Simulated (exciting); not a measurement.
The Ca L₂,₃ edge of atom 1 in CaF2 (Fluorite), space group Fm-3m, with 8 F at 2.37 Å (cubic, site symmetry m-3m), was computed at 4 levels: exchange and screened direct term (singlet BSE), exchange term alone (RPA), independent particles and screened direct term alone. Common settings: exciting, all-electron LAPW+lo, PBEsol, spinor conduction states, 2×2×2 shifted k points, 26 conduction spinor bands, |G+q| up to 4.5 bohr⁻¹ (5.4 in the exchange term), full RPA screening with nempty = 43, Lorentzian half width 0.25 eV.

Energy from the Kohn–Sham onset, core level to the lowest empty state found on the meshes used; all runs on one relative scale:

```
E (eV)  run 1  run 2  run 3  run 4
-10.00   0.00   0.01   0.02   0.00
 -9.75   0.00   0.01   0.02   0.00
 -9.50   0.00   0.01   0.02   0.00
 -9.25   0.00   0.01   0.03   0.00
 -9.00   0.00   0.01   0.04   0.00
 -8.75   0.00   0.01   0.05   0.00
 -8.50   0.00   0.02   0.08   0.00
 -8.25   0.00   0.02   0.13   0.00
 -8.00   0.00   0.03   0.24   0.00
 -7.75   0.00   0.04   0.56   0.00
 -7.50   0.00   0.07   0.91   0.00
 -7.25   0.00   0.13   0.64   0.00
 -7.00   0.00   0.12   0.53   0.00
 -6.75   0.00   0.09   0.89   0.00
 -6.50   0.00   0.11   0.99   0.00
 -6.25   0.00   0.16   0.51   0.00
 -6.00   0.00   0.30   0.24   0.00
 -5.75   0.00   0.75   0.13   0.00
 -5.50   0.00   0.97   0.09   0.00
 -5.25   0.00   0.40   0.06   0.00
 -5.00   0.00   0.18   0.05   0.00
 -4.75   0.00   0.11   0.05   0.00
 -4.50   0.00   0.08   0.06   0.00
 -4.25   0.00   0.08   0.08   0.00
 -4.00   0.00   0.09   0.15   0.00
 -3.75   0.00   0.14   0.32   0.00
 -3.50   0.00   0.27   0.26   0.00
 -3.25   0.00   0.22   0.19   0.00
 -3.00   0.00   0.16   0.30   0.00
 -2.75   0.00   0.21   0.48   0.00
 -2.50   0.00   0.42   0.24   0.00
 -2.25   0.00   1.04   0.10   0.00
 -2.00   0.01   1.02   0.06   0.00
 -1.75   0.01   0.40   0.04   0.00
 -1.50   0.01   0.19   0.03   0.00
 -1.25   0.01   0.11   0.02   0.00
 -1.00   0.01   0.07   0.02   0.00
 -0.75   0.01   0.05   0.02   0.00
 -0.50   0.01   0.05   0.02   0.01
 -0.25   0.01   0.04   0.02   0.01
  0.00   0.02   0.03   0.01   0.01
  0.25   0.02   0.03   0.01   0.01
  0.50   0.03   0.02   0.01   0.01
  0.75   0.04   0.02   0.01   0.01
  1.00   0.08   0.02   0.01   0.02
  1.25   0.13   0.02   0.01   0.04
  1.50   0.16   0.02   0.01   0.04
  1.75   0.17   0.02   0.01   0.05
  2.00   0.21   0.02   0.01   0.05
  2.25   0.32   0.02   0.01   0.06
  2.50   0.43   0.01   0.01   0.09
  2.75   0.45   0.02   0.01   0.13
  3.00   0.39   0.02   0.01   0.14
  3.25   0.38   0.02   0.01   0.15
  3.50   0.35   0.02   0.02   0.14
  3.75   0.49   0.02   0.02   0.14
  4.00   0.45   0.02   0.02   0.22
  4.25   0.28   0.02   0.01   0.35
  4.50   0.16   0.02   0.01   0.38
  4.75   0.13   0.02   0.01   0.22
  5.00   0.15   0.02   0.02   0.18
  5.25   0.15   0.02   0.01   0.17
  5.50   0.13   0.02   0.01   0.14
  5.75   0.16   0.02   0.01   0.12
  6.00   0.22   0.02   0.02   0.14
  6.25   0.25   0.02   0.01   0.18
  6.50   0.24   0.02   0.01   0.22
  6.75   0.23   0.02   0.01   0.22
  7.00   0.21   0.02   0.02   0.24
  7.25   0.22   0.02   0.02   0.22
  7.50   0.28   0.02   0.02   0.27
  7.75   0.22   0.02   0.02   0.41
  8.00   0.14   0.02   0.02   0.53
  8.25   0.09   0.03   0.02   0.41
  8.50   0.07   0.03   0.02   0.25
  8.75   0.06   0.03   0.03   0.18
  9.00   0.05   0.03   0.02   0.13
  9.25   0.04   0.02   0.02   0.10
  9.50   0.04   0.03   0.02   0.09
  9.75   0.05   0.03   0.02   0.09
 10.00   0.04   0.03   0.02   0.08
 10.25   0.05   0.03   0.02   0.08
 10.50   0.05   0.03   0.02   0.09
 10.75   0.04   0.02   0.02   0.07
 11.00   0.05   0.02   0.02   0.07
 11.25   0.05   0.03   0.02   0.08
 11.50   0.04   0.03   0.02   0.07
 11.75   0.04   0.04   0.03   0.06
 12.00   0.04   0.04   0.03   0.05
 12.25   0.04   0.03   0.03   0.05
 12.50   0.04   0.04   0.03   0.05
 12.75   0.06   0.04   0.03   0.07
 13.00   0.05   0.03   0.02   0.07
 13.25   0.05   0.03   0.02   0.06
 13.50   0.05   0.04   0.03   0.07
 13.75   0.05   0.03   0.02   0.06
 14.00   0.05   0.03   0.02   0.06
 14.25   0.08   0.03   0.02   0.08
 14.50   0.11   0.02   0.02   0.13
 14.75   0.09   0.02   0.02   0.13
 15.00   0.07   0.02   0.02   0.11
 15.25   0.06   0.02   0.02   0.10
 15.50   0.06   0.02   0.01   0.09
```

Q: Which run is which, and why?

Run 1: independent particles; highest local maximum in the window at 3.8 eV. Run 2: exchange and screened direct term (singlet BSE); highest local maximum in the window at -2.2 eV. Run 3: screened direct term alone; highest local maximum in the window at -6.6 eV. Run 4: exchange term alone (RPA); highest local maximum in the window at 8.0 eV. The attractive direct term pulls weight down: the curves pass 0.19 at 2.0, -6.2, -8.1 and 3.9 eV in the order of the runs. Exchange is repulsive: the centre of weight of the curve lies at -2.0 eV with it and at -4.3 eV without it. In the runs without the direct term the fine structure is partly noise of the 8-point mesh. Exchange alone moves the bare spectrum by 71 % r.m.s., towards higher energy.

Measured cost of this study's runs, whether or not they are used above (exciting, PBEsol, LAPW, spin-orbit, CaF2, 3 atoms), on shared hosts:

| run | k-mesh | empty bands | hardware | runs | wall time |
| --- | --- | --- | --- | --- | --- |
| SCF | 4×4×4 | – | 4 MPI ranks of Arm Neoverse V1 | 2 | 40 to 42 s each |
| core-level BSE | 2×2×2 | 26 | 4 MPI ranks of Arm Neoverse V1 | 1 | 46 min |
| independent-particle core spectrum, from stored matrix elements | 2×2×2 | 26 | 4 threads of Arm Neoverse V1 | 1 | 1.5 s |
| core-level BSE without the direct term, from stored matrix elements | 2×2×2 | 26 | 4 threads of Arm Neoverse V1 | 1 | 3 s |
| core-level BSE without exchange, from stored matrix elements | 2×2×2 | 26 | 4 threads of Arm Neoverse V1 | 1 | 3 s |

Each time is that of one step. Some steps read the files of earlier runs, which need not all be listed here.

[Banner, clock and machine lines of the logs are left out without a mark of their own.]

[Logs are printed without paths, hosts, clocks, repeated set-up lines and the standing remarks that a program may print on its own settings, such as how far it seeks lower states.]

[Hosts, paths, dates, database ids (printed as entryN), source tags and the programs' standing remarks are cut or masked in the printed files.]
